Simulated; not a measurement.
# EuNiGe3: parallel and opposed starts

Does EuNiGe3 prefer parallel or opposed moments?

Program: an electronic-structure code. Level of theory: LDA with U = 7.8 eV on Eu f; plane-wave spin-polarised DFT, collinear, default PAW files, self-consistent single point. Results are calculated unless marked as measured.

## (1) Set-up

The structure is tetragonal, space group I4mm (No. 107). Conventional cell: a = 4.332 Å, b = 4.332 Å, c = 9.813 Å, α = 90.00°, β = 90.00°, γ = 90.00°. Eu has 12 Ge at 3.17 to 3.30 Å and 5 Ni at 3.38 to 3.42 Å nearest. Ni has 5 Ge at 2.33 to 2.37 Å and 5 Eu at 3.38 to 3.42 Å nearest. Ge has 2 Ni at 2.37 Å and 6 Ge at 2.70 to 3.06 Å and 4 Eu at 3.24 to 3.30 Å nearest. Nearest to Ge lie 1 Ni at 2.33 Å and 4 Ge at 2.70 Å and 4 Eu at 3.17 Å. Farther neighbours are not listed.

## (2) Run 1 (ferro ++)

The first start has every moment pointing the same way.

File input.yaml:

```yaml
crystal:
  lattice:
    - [-2.16576158, 2.16576158, 4.90647987]
    - [2.16576158, -2.16576158, 4.90647987]
    - [2.16576158, 2.16576158, -4.90647987]
  atoms:
    - { symbol: Eu, position: [0.00163299, 0.00163299, 0.0], spin: 7.0 }
    - { symbol: Ni, position: [0.34593768, 0.34593768, 0.0], spin: 1.0 }
    - { symbol: Ge, position: [0.24737291, 0.74737291, 0.5] }
    - { symbol: Ge, position: [0.74737291, 0.24737291, 0.5] }
    - { symbol: Ge, position: [0.58318451, 0.58318451, 0.0] }
magnetization:
  spin_polarized: true
kpoints:
  mp_grid: { grid: [12, 12, 12] }
hamiltonian:
  xc: lda
  hubbard: { sites: [{ species: Eu, l: f, u_eff: 7.8 }] }
scf:
  occupations: { method: fermi_dirac, width: 0.1 }
  lower_state_search: "off"
checkpoint:
  write: ground.run
  compress: false
  write_wavefunctions: false
  write_every: 100000
```

Run with:

```
> dft run input.yaml --threads 4 --pin off --max-ram 8192MiB --backend cpu --events-out ev --progress --plain --runs-dir out
```

Numbers of over 12 decimals in the logs are rounded to 6 here.

The log of the run:

```text
Eu: projections on atomic orbitals take those of the free atom [Kr 4d10] 4f7 5s2 5p6 5d0 6s2, of charge +0.00 (hamiltonian.pseudopotentials.projection_atoms); the dataset's partial waves leave at most 1.0e-3 of an orbital's norm unspanned inside its sphere
Ni: projections on atomic orbitals take those of the free atom [Ne] 3s2 3p6 3d8 4s2, of charge +0.00 (hamiltonian.pseudopotentials.projection_atoms); the dataset's partial waves leave at most 1.6e-6 of an orbital's norm unspanned inside its sphere
Ge: projections on atomic orbitals take those of the free atom [Ar] 3d10 4s2 4p2, of charge +0.00 (hamiltonian.pseudopotentials.projection_atoms); the dataset's partial waves leave at most 1.2e-6 of an orbital's norm unspanned inside its sphere
Engine: dft, aarch64-unknown-linux-gnu
Pseudopotentials: kind: paw
Pseudopotential: Eu, paw, valence charge 17, recommended cutoff 420 eV (normal), Eu.paw
Pseudopotential: Ni, paw, valence charge 18, recommended cutoff 420 eV (normal), Ni.paw
Pseudopotential: Ge, paw, valence charge 14, recommended cutoff 420 eV (normal), Ge.paw
Functional definition: SPW92
  exchange = slater_x
  correlation = pw_c
Crystal: 5 atoms, lattice volume = 92.056 Å³
Basis set: ecut = 420 eV, 1761 PW (Γ)
Bands: 51, of which v1, the nominal top of the filled ones, is band 39 counted from 1 (38 counted from 0)
Symmetry: 8 space group operations
Space group: I4mm (ITA 107), of the structure as read, at distance tolerance 4.5e-5 Å
Magnetic group: BNS 107.227 (UNI 887), of the structure as read, at distance tolerance 4.5e-5 Å
k-points: 163 of 1728 (time reversal used)
Non-local potential: Eu, projectors of the file, l = 0: 3, l = 1: 2, l = 2: 2, l = 3: 3
Non-local potential: Ni, projectors of the file, l = 0: 3, l = 1: 2, l = 2: 3, l = 3: 1
Non-local potential: Ge, projectors of the file, l = 0: 2, l = 1: 2, l = 2: 3, l = 3: 1
PAW form: soft (Blöchl's): semilocal exchange-correlation on the pseudo side does not see the compensation charge
PAW frozen core: Eu, regenerated for the run's functional, and the local potential with it (the file was generated under x = pbe(κ = 0.804, μ = 0.219515), c = pbe(β = 0.066725))
PAW frozen core: Ni, regenerated for the run's functional, and the local potential with it (the file was generated under x = pbe(κ = 0.804, μ = 0.219515), c = pbe(β = 0.066725))
PAW frozen core: Ge, regenerated for the run's functional, and the local potential with it (the file was generated under x = pbe(κ = 0.804, μ = 0.219515), c = pbe(β = 0.066725))
PAW one-centre angular grid: Eu, 590 points (default); XC on 64 Gauss nodes
PAW one-centre angular grid: Ni, 590 points (default); XC on 64 Gauss nodes
PAW one-centre angular grid: Ge, 590 points (default); XC on 64 Gauss nodes
Initial density: superposition of atomic densities (chi_scale 0.1, normalization cell)
Starting moments: Σ|m| = 8 μB on 2 of 5 sites
Initial wavefunctions: pseudopotential atomic-orbital guess
Functional: x = slater, c = lda
SCF iter   1: F=—  HF=-26988.214671 eV  |F-HF|=—  |Δ(HF+E_count)|=         —  Δρ=2.13e-1 (↑2.13e-1 ↓1.83e-1)  dr2=1.15e1  dr2_m=3.07e1  M=7.299 μB ∫|m|=7.440 μB  β_m=0.30  ethr=3.10e-3  ⟨swp⟩=6.6  Hψ=56670  notcnv=0  defer=1
preconditioner: auto → Kerker (q_TF=auto, 2.648 Å⁻¹)  [metal: Δε(μ)=0.004 eV  Ē_g=18.529 eV  σ=0.100 eV  W_gap=0.01  n_scr=32 (ndim 8)  ℏωp=31.7 eV  f_vac=0.000  D(μ)=1.50/eV (n_scr^D=10)]
spin=Collinear: Kerker preconditioning applied to the charge; magnetization (m = ρ↑ − ρ↓) channel mixes plain (no charge-response kernel on spin).
SCF iter   2: F=—  HF=-26988.309384 eV  |F-HF|=—  |Δ(HF+E_count)|=   9.47e-2  Δρ=1.51e-1 (↑1.51e-1 ↓1.15e-1)  dr2=2.08e0  dr2_m=1.45e1  M=7.275 μB ∫|m|=7.435 μB  β_m=0.30  ethr=3.10e-3  ⟨swp⟩=3.0  Hψ=36511  notcnv=0  defer=1422
SCF iter   3: F=—  HF=-26988.628482 eV  |F-HF|=—  |Δ(HF+E_count)|=   3.19e-1  Δρ=1.00e-1 (↑1.00e-1 ↓8.85e-2)  dr2=2.21e0  dr2_m=7.20e0  M=7.178 μB ∫|m|=7.323 μB  β_m=0.30  ethr=2.70e-3  ⟨swp⟩=2.4  Hψ=28176  notcnv=0  defer=1304
SCF iter   4: F=—  HF=-26988.552656 eV  |F-HF|=—  |Δ(HF+E_count)|=   7.58e-2  Δρ=6.22e-2 (↑5.97e-2 ↓6.22e-2)  dr2=2.08e-1  dr2_m=3.05e0  M=7.125 μB ∫|m|=7.278 μB  β_m=0.30  ethr=2.70e-3  ⟨swp⟩=3.2  Hψ=26325  notcnv=0  defer=1307
SCF iter   5: F=—  HF=-26988.697090 eV  |F-HF|=—  |Δ(HF+E_count)|=   1.44e-1  Δρ=5.09e-2 (↑5.09e-2 ↓4.68e-2)  dr2=2.59e-1  dr2_m=1.96e0  M=7.115 μB ∫|m|=7.256 μB  β_m=0.30  ethr=2.70e-4  ⟨swp⟩=2.4  Hψ=34530  notcnv=0  defer=1243
SCF iter   6: F=—  HF=-26988.710212 eV  |F-HF|=—  |Δ(HF+E_count)|=   1.31e-2  Δρ=3.20e-2 (↑3.20e-2 ↓3.19e-2)  dr2=1.34e-1  dr2_m=8.28e-1  M=7.077 μB ∫|m|=7.222 μB  β_m=0.30  ethr=2.70e-4  ⟨swp⟩=2.9  Hψ=30556  notcnv=0  defer=1243
SCF iter   7: F=—  HF=-26988.744202 eV  |F-HF|=—  |Δ(HF+E_count)|=   3.40e-2  Δρ=2.54e-2 (↑2.26e-2 ↓2.54e-2)  dr2=7.30e-2  dr2_m=4.68e-1  M=7.052 μB ∫|m|=7.194 μB  β_m=0.30  ethr=1.74e-4  ⟨swp⟩=2.5  Hψ=29131  notcnv=0  defer=1150
SCF iter   8: F=—  HF=-26988.756281 eV  |F-HF|=—  |Δ(HF+E_count)|=   1.21e-2  Δρ=1.71e-2 (↑1.63e-2 ↓1.71e-2)  dr2=3.43e-3  dr2_m=2.35e-1  M=7.037 μB ∫|m|=7.178 μB  β_m=0.30  ethr=9.47e-5  ⟨swp⟩=2.1  Hψ=18470  notcnv=0  defer=1150
Mixer restart at iter 8: flushing history
spin-set hold released at iteration 8 (site moments contracting): the magnetisation degrees of freedom join the quasi-Newton model from the next iteration; the mixer history was flushed
SCF iter   9: F=—  HF=-26988.766148 eV  |F-HF|=—  |Δ(HF+E_count)|=   9.87e-3  Δρ=1.22e-2 (↑1.21e-2 ↓1.22e-2)  dr2=5.26e-4  dr2_m=1.24e-1  M=7.026 μB ∫|m|=7.166 μB  β_m=0.65  ethr=4.46e-6  ⟨swp⟩=2.0  Hψ=22352  notcnv=0  defer=1150
SCF iter  10: F=—  HF=-26988.783140 eV  |F-HF|=—  |Δ(HF+E_count)|=   1.70e-2  Δρ=5.89e-3 (↑3.78e-3 ↓5.89e-3)  dr2=6.30e-2  dr2_m=1.23e-3  M=6.991 μB ∫|m|=7.146 μB  β_m=0.48  ethr=6.83e-7  ⟨swp⟩=2.7  Hψ=33736  notcnv=0  defer=1150
SCF iter  11: F=—  HF=-26988.777478 eV  |F-HF|=—  |Δ(HF+E_count)|=   5.66e-3  Δρ=1.77e-3 (↑1.77e-3 ↓7.53e-4)  dr2=7.89e-4  dr2_m=1.28e-3  M=6.993 μB ∫|m|=7.149 μB  β_m=0.74  ethr=6.83e-7  ⟨swp⟩=3.1  Hψ=33452  notcnv=0  defer=1150
SCF iter  12: F=—  HF=-26988.777610 eV  |F-HF|=—  |Δ(HF+E_count)|=   1.32e-4  Δρ=6.49e-4 (↑6.49e-4 ↓5.51e-4)  dr2=8.56e-5  dr2_m=2.80e-4  M=6.990 μB ∫|m|=7.154 μB  β_m=0.87  ethr=6.83e-7  ⟨swp⟩=2.1  Hψ=26763  notcnv=0  defer=1118
SCF iter  13: F=—  HF=-26988.777728 eV  |F-HF|=—  |Δ(HF+E_count)|=   1.19e-4  Δρ=6.75e-4 (↑6.75e-4 ↓2.75e-4)  dr2=5.09e-4  dr2_m=6.45e-5  M=6.986 μB ∫|m|=7.157 μB  β_m=0.67  ethr=1.11e-7  ⟨swp⟩=2.5  Hψ=28456  notcnv=0  defer=1118
SCF iter  14: F=—  HF=-26988.777597 eV  |F-HF|=—  |Δ(HF+E_count)|=   1.31e-4  Δρ=8.79e-5 (↑8.79e-5 ↓6.57e-5)  dr2=1.81e-5  dr2_m=1.83e-7  M=6.987 μB ∫|m|=7.159 μB  β_m=0.69  ethr=1.11e-7  ⟨swp⟩=2.0  Hψ=27532  notcnv=0  defer=1118
SCF iter  15: F=—  HF=-26988.777596 eV  |F-HF|=—  |Δ(HF+E_count)|=   9.20e-7  Δρ=3.80e-5 (↑3.65e-5 ↓3.80e-5)  dr2=3.70e-6  dr2_m=1.10e-8  M=6.987 μB ∫|m|=7.159 μB  β_m=0.85  ethr=2.35e-8  ⟨swp⟩=2.0  Hψ=20351  notcnv=0  defer=1118
SCF iter  16: F=—  HF=-26988.777597 eV  |F-HF|=—  |Δ(HF+E_count)|=   6.82e-8  Δρ=3.10e-5 (↑2.99e-5 ↓3.10e-5)  dr2=2.63e-6  dr2_m=7.11e-10  M=6.987 μB ∫|m|=7.159 μB  β_m=0.77  ethr=4.81e-9  ⟨swp⟩=1.3  Hψ=16003  notcnv=0  defer=1118
SCF iter  17: F=-26988.777596 eV  HF=-26988.777596 eV  |F-HF|=1.01e-8  |Δ(HF+E_count)|=   2.53e-7  Δρ=1.87e-6 (↑1.11e-6 ↓1.87e-6)  dr2=1.04e-8  dr2_m=2.67e-10  M=6.987 μB ∫|m|=7.159 μB  ethr=1.30e-10  ⟨swp⟩=11.1  Hψ=72813  notcnv=0
SCF 1 converged in 17 iterations: F = -26988.777596 eV  dr2 = 1.04e-8
  greatest PAW one-centre occupation: 1.002 electrons in one spin orbital (limit 2), on the Ni atom at site 1 (counted from 0), in its partial waves of l = 1
SCF converged after 17 iterations
Magnetization: 6.9866 μB (41.9933 up, 35.0067 down)
Absolute magnetization: 7.1581 μB (∫|ρ↑−ρ↓|, with the PAW one-centre terms)
Spin contamination: 0.1023 ħ² per cell (⟨S²⟩ above its minimum at these occupations)
Per-site moments (μB) at R_I (Å): [(6.895530, 1.305839), (-0.028534, 0.960339), (-0.010813, 0.978419), (-0.010813, 0.978419), (-0.00904237, 0.960339)]
Free energy (F): -26988.777596 eV
Harris-Foulkes:  -26988.777596 eV  (|F-HF|=1.01e-8)
Internal energy: -26988.720795 eV  (E = F + TS)
E sigma→0 (E₀):  -26988.749196 eV
Entropy (-TS):   -0.056801 eV (-11.360 meV/atom)
Fermi energy:    12.866455 eV
--- Per-component energies (eV) ---
  E_band       = -630.562960
  E_kinetic    = 975.884711
  E_local      = -12617.808830  (includes V_loc(G=0)·N_el)
  E_nonlocal   = 2385.952777
  E_hartree    = 5434.122101
  E_xc         = -488.954220
  E_vxc        = -511.322740  (∫ρ·V_xc dr)
  E_hubbard    = 0.213253  (on-site DFT+U / exact-exchange correction)
  E_vhub       = -26.766838  (the Hubbard potential's part of the band-sum identity)
  E_paw        = -13577.154195  (= ΣΔE_a)
  E_vpaw       = -1704.742124  (= ΣTr[D̂ρ^β])
  E_aug_tail   = 0.001311  (compensation charges beyond the density's cutoff)
  E_ewald      = -9108.271691
  E_core_change = 7.293988  (= ΣΔE_core)
  E_smearing   = -0.056801  (= −TS)
  E_closure    = -0.000000  (closes the sum)
  Σ components = -26988.777596   (vs F -26988.777596, Δ=0.00e0)
Occupation matrices written to <dir>
```

Wall time 82 s (4 threads of Arm Neoverse V2, shared host); peak memory 1.4 GiB.

In the SCF lines HF is the Harris–Foulkes energy and dr2 the Hartree energy of the density residual, in eV; the loop may stop once dr2 is under the threshold and the program's other checks hold. Hψ counts applications of the Hamiltonian.

Site moment by atom:

```csv
atom,site moment (μB)
Eu1,6.90
Ni2,-0.03
Ge3,-0.01
Ge4,-0.01
Ge5,-0.01
```

The run ends ferromagnetic, with moments up to 6.90 μB; some typed moments fell under 0.15 μB.

## (3) Run 2 (antiferro q=(0,0,1/2) +−+−)

Wavevectors q are in fractions of the reciprocal vectors of the first cell as typed.

Now an order with opposed moments, at the same cutoff and smearing.

This order needs a doubled cell of 10 atoms.

input.yaml, the sections that differ from step 2:

```yaml
crystal:
  lattice:
    - [-2.16576158, 2.16576158, 4.90647987]
    - [2.16576158, -2.16576158, 4.90647987]
    - [4.33152316, 4.33152316, -9.81295974]
  atoms:
    - { symbol: Eu, position: [0.00163299, 0.00163299, 0.0], spin: 7.0 }
    - { symbol: Eu, position: [0.00163299, 0.00163299, 0.5], spin: -7.0 }
    - { symbol: Ni, position: [0.34593768, 0.34593768, 0.0], spin: 1.0 }
    - { symbol: Ni, position: [0.34593768, 0.34593768, 0.5], spin: -1.0 }
    - { symbol: Ge, position: [0.24737291, 0.74737291, 0.25] }
    - { symbol: Ge, position: [0.24737291, 0.74737291, 0.75] }
    - { symbol: Ge, position: [0.74737291, 0.24737291, 0.25] }
    - { symbol: Ge, position: [0.74737291, 0.24737291, 0.75] }
    - { symbol: Ge, position: [0.58318451, 0.58318451, 0.0] }
    - { symbol: Ge, position: [0.58318451, 0.58318451, 0.5] }
kpoints:
  mp_grid: { grid: [12, 12, 6] }
output:
  write_density: true
  write_potential: true
  elf: true
  volumetric_format: npy
# magnetization, hamiltonian, scf, checkpoint: as in step 2
```

The log of the run:

```text
[...]
Crystal: 10 atoms, lattice volume = 184.112 Å³
Basis set: ecut = 420 eV, 3591 PW (Γ)
Bands: 102, of which v1, the nominal top of the filled ones, is band 77 counted from 1 (76 counted from 0)
Symmetry: 4 space group operations
[...]
k-points: 154 of 864 (time reversal used)
[...]
Starting moments: Σ|m| = 16 μB on 4 of 10 sites
Starting magnetic order: antiferromagnet; a translation exchanges its spin sublattices: spin-degenerate at every k-point
[...]
SCF iter   1: F=—  HF=-53976.568961 eV  |F-HF|=—  |Δ(HF+E_count)|=         —  Δρ=1.98e-1 (↑1.98e-1 ↓1.98e-1)  dr2=2.28e1  dr2_m=6.13e1  M=0.000 μB ∫|m|=14.968 μB  β_m=0.30  ethr=3.10e-3  ⟨swp⟩=5.7  Hψ=54447  notcnv=0  defer=221
[...]
SCF iter  17: F=-53977.554941 eV  HF=-53977.554941 eV  |F-HF|=1.19e-8  |Δ(HF+E_count)|=   5.08e-7  Δρ=1.10e-6 (↑1.10e-6 ↓1.10e-6)  dr2=1.79e-8  dr2_m=2.50e-10  M=0.000 μB ∫|m|=14.268 μB  ethr=6.49e-11  ⟨swp⟩=13.2  Hψ=85802  notcnv=0
SCF 1 converged in 17 iterations: F = -53977.554941 eV  dr2 = 1.79e-8
[...]
SCF converged after 17 iterations
Magnetization: 0.0000 μB (77.0000 up, 77.0000 down)
Absolute magnetization: 14.2756 μB (∫|ρ↑−ρ↓|, with the PAW one-centre terms)
[...]
Per-site moments (μB) at R_I (Å): [(6.900417, 1.305839), (-6.900417, 1.305839), (-0.00668395, 0.960339), (0.00668395, 0.960339), (-3.6592831406398293e-16, 0.978419), (3.1132466206237157e-16, 0.978419), (8.666074319878164e-17, 0.978419), (-4.249819382332124e-16, 0.978419), (0.000545417, 0.960339), (-0.000545417, 0.960339)]
Free energy (F): -53977.554941 eV
[...]
Internal energy: -53977.441379 eV  (E = F + TS)
E sigma→0 (E₀):  -53977.498160 eV
Entropy (-TS):   -0.113562 eV (-11.356 meV/atom)
Fermi energy:    12.867864 eV
[...]
--- Band table (eV; the first three rows and the last of 308) ---
  k-point 0 ↑: bands = [... 73 lower, 11.2646, 11.3866, 11.3880, 13.1837, 13.3346, 13.3371, 14.2729, 14.9525, ... 21 higher]
  k-point 1 ↑: bands = [... 73 lower, 11.3138, 11.4731, 11.4872, 12.5504, 12.5821, 14.1949, 14.5059, 14.7355, ... 21 higher]
  k-point 2 ↑: bands = [... 73 lower, 11.4355, 11.5404, 11.5438, 11.6084, 12.5653, 14.1461, 14.8781, 15.2597, ... 21 higher]
  k-point 153 ↓: bands = [... 73 lower, 11.9274, 12.1261, 12.4937, 12.6540, 13.6083, 13.6452, 14.3916, 14.5086, ... 21 higher]
Occupation matrices written to <dir>
```

Run time: 2.9 min. Hardware: 4 threads; peak memory 3.9 GiB; 11 min of CPU time.

Site moment by atom:

```csv
atom,site moment (μB)
Eu1,6.90
Eu2,-6.90
Ni3,-0.01
Ni4,0.01
Ge5,0.00
Ge6,0.00
Ge7,0.00
Ge8,0.00
Ge9,0.00
Ge10,0.00
```

The run ends antiferromagnetic, with moments up to 6.90 μB; some typed moments fell under 0.15 μB.

## (4) Order 3, typed as antiferro q=(0,1/2,0) +−+−

A self-consistent run from these starting moments shows which magnetic state they lead to.

The cell is doubled to 10 atoms to hold this order.

This run holds the same structure in another cell (b 5.784 → 11.568 Å, c 11.568 → 5.784 Å).

input.yaml, the sections that differ from step 3:

```yaml
crystal:
  lattice:
    - [-2.16576158, 2.16576158, 4.90647987]
    - [4.33152316, -4.33152316, 9.81295974]
    - [2.16576158, 2.16576158, -4.90647987]
  atoms:
    - { symbol: Eu, position: [0.00163299, 0.000816495, 0.0], spin: 7.0 }
    - { symbol: Eu, position: [0.00163299, 0.500816495, 0.0], spin: -7.0 }
    - { symbol: Ni, position: [0.34593768, 0.17296884, 0.0], spin: 1.0 }
    - { symbol: Ni, position: [0.34593768, 0.67296884, 0.0], spin: -1.0 }
    - { symbol: Ge, position: [0.24737291, 0.373686455, 0.5] }
    - { symbol: Ge, position: [0.24737291, 0.873686455, 0.5] }
    - { symbol: Ge, position: [0.74737291, 0.123686455, 0.5] }
    - { symbol: Ge, position: [0.74737291, 0.623686455, 0.5] }
    - { symbol: Ge, position: [0.58318451, 0.291592255, 0.0] }
    - { symbol: Ge, position: [0.58318451, 0.791592255, 0.0] }
kpoints:
  mp_grid: { grid: [12, 6, 12] }
# magnetization, hamiltonian, scf, checkpoint: as in step 3
# output: removed
```

The log of the run:

```text
[...]
Crystal: 10 atoms, lattice volume = 184.112 Å³
Basis set: ecut = 420 eV, 3569 PW (Γ)
Bands: 102, of which v1, the nominal top of the filled ones, is band 77 counted from 1 (76 counted from 0)
Symmetry: 2 space group operations
[...]
k-points: 242 of 864 (time reversal used)
[...]
Starting moments: Σ|m| = 16 μB on 4 of 10 sites
[...]
Free energy (F): -53977.556763 eV
[...]
Internal energy: -53977.443306 eV  (E = F + TS)
E sigma→0 (E₀):  -53977.500035 eV
Entropy (-TS):   -0.113457 eV (-11.346 meV/atom)
Fermi energy:    12.867133 eV
[...]
Occupation matrices written to <dir>
[key lines of the parts left out:]
SCF converged after 17 iterations
Magnetization: 0.0000 μB (77.0000 up, 77.0000 down)
```

Elapsed: 4.3 min, on 4 threads; peak memory 5.8 GiB.

Site moment by atom:

```csv
atom,site moment (μB)
Eu1,6.90
Eu2,-6.90
Ni3,0.00
Ni4,0.00
Ge5,0.00
Ge6,0.00
Ge7,0.00
Ge8,0.00
Ge9,0.00
Ge10,0.00
```

The run ends antiferromagnetic, with moments up to 6.90 μB; some typed moments fell under 0.15 μB, 0.157 meV an atom below the first run in free energy.

## (5) Start 4: antiferro q=(0,0,1/2) +−−+

The density is converged from the given moments; the state reached depends on that start.

The cell is doubled to 10 atoms to hold this order.

input.yaml, the sections that differ from step 4:

```yaml
crystal:
  lattice:
    - [-2.16576158, 2.16576158, 4.90647987]
    - [2.16576158, -2.16576158, 4.90647987]
    - [4.33152316, 4.33152316, -9.81295974]
  atoms:
    - { symbol: Eu, position: [0.00163299, 0.00163299, 0.0], spin: 7.0 }
    - { symbol: Eu, position: [0.00163299, 0.00163299, 0.5], spin: -7.0 }
    - { symbol: Ni, position: [0.34593768, 0.34593768, 0.0], spin: -1.0 }
    - { symbol: Ni, position: [0.34593768, 0.34593768, 0.5], spin: 1.0 }
    - { symbol: Ge, position: [0.24737291, 0.74737291, 0.25] }
    - { symbol: Ge, position: [0.24737291, 0.74737291, 0.75] }
    - { symbol: Ge, position: [0.74737291, 0.24737291, 0.25] }
    - { symbol: Ge, position: [0.74737291, 0.24737291, 0.75] }
    - { symbol: Ge, position: [0.58318451, 0.58318451, 0.0] }
    - { symbol: Ge, position: [0.58318451, 0.58318451, 0.5] }
kpoints:
  mp_grid: { grid: [12, 12, 6] }
# magnetization, hamiltonian, scf, checkpoint: as in step 4
```

The log of the run:

```text
[...]
Crystal: 10 atoms, lattice volume = 184.112 Å³
Basis set: ecut = 420 eV, 3591 PW (Γ)
Bands: 102, of which v1, the nominal top of the filled ones, is band 77 counted from 1 (76 counted from 0)
[... 1 set-up line left out ...]
[...]
k-points: 154 of 864 (time reversal used)
[...]
Starting moments: Σ|m| = 16 μB on 4 of 10 sites
[...]
Free energy (F): -53977.554941 eV
[...]
Internal energy: -53977.441379 eV  (E = F + TS)
E sigma→0 (E₀):  -53977.498160 eV
Entropy (-TS):   -0.113562 eV (-11.356 meV/atom)
Fermi energy:    12.867863 eV
[...]
Occupation matrices written to <dir>
[key lines of the parts left out:]
SCF converged after 17 iterations
Magnetization: 0.0000 μB (77.0000 up, 77.0000 down)
```

The job ended after 2.5 min (4 threads; peak memory 3.9 GiB).

The run ends antiferromagnetic, with moments up to 6.90 μB; some typed moments fell under 0.15 μB.

## (6) Ranking

Lowest of the starts tried; no proof of the ground state; magnetic atoms are those with over 0.25 μB in the lowest state with moments; «order kept» is no where a typed moment turned over or fell under 0.15 μB. Ranking, by row:

```csv
typed order,final state,order kept,energy over the lowest (meV an atom),energy (meV a magnetic atom),largest moment (μB),net moment (μB a cell),atoms
"antiferro q=(0,1/2,0) +-+-",antiferromagnetic,no,0,0,6.901,0,10
ferro ++,ferromagnetic,no,0.157,0.785,6.896,6.987,5
"antiferro q=(0,0,1/2) +-+-",antiferromagnetic,no,0.182,0.911,6.9,0,10
"antiferro q=(0,0,1/2) +--+",antiferromagnetic,no,0.182,0.911,6.9,0,10
```

## (7) What came out

```json
{"lowest state found": "antiferromagnetic (typed antiferro q=(0,1/2,0) +−+−)", "largest site moment in that state": "6.90 μB", "net moment a cell in that state": "0 μB", "next state": "ferromagnetic, 0.785 meV a magnetic atom higher"}
```

In words: Of the runs that finished, the antiferromagnetic state from the start «antiferro q=(0,1/2,0) +−+−» lies lowest, with moments up to 6.90 μB, 0.79 meV a magnetic atom below the next, a ferromagnetic state. The two lowest states lie so close that the mesh, the functional or spin–orbit coupling could swap them.

To bear in mind: Only free energies at a smearing of 0.1 eV are compared; with states at the Fermi level the differences shift at zero width. Only the starts of this study were tried; further patterns, canted and longer-period orders are not in the ranking. The cell is a computed entry of a database, at its computed volume; whether it is the phase that this substance takes at low temperature was not checked, so the results belong to this structure alone. The program's own search for lower states was off in the run that this rests on. The 4f shell is half filled, so it carries no orbital moment to first order.

[Logs and program files are shortened in this print: banners, set-up blocks, solver, clock and traceback lines can be left out without a mark of their own.]

[Logs are printed without paths, hosts, clocks, repeated set-up lines and the standing remarks that a program may print on its own settings, such as how far it seeks lower states.]

[Hosts, paths, dates, database ids (printed as entryN), source tags and the programs' standing remarks are cut or masked in the printed files.]

[Where a cell is said to come from a database of computed structures, the database is the Materials Project.]
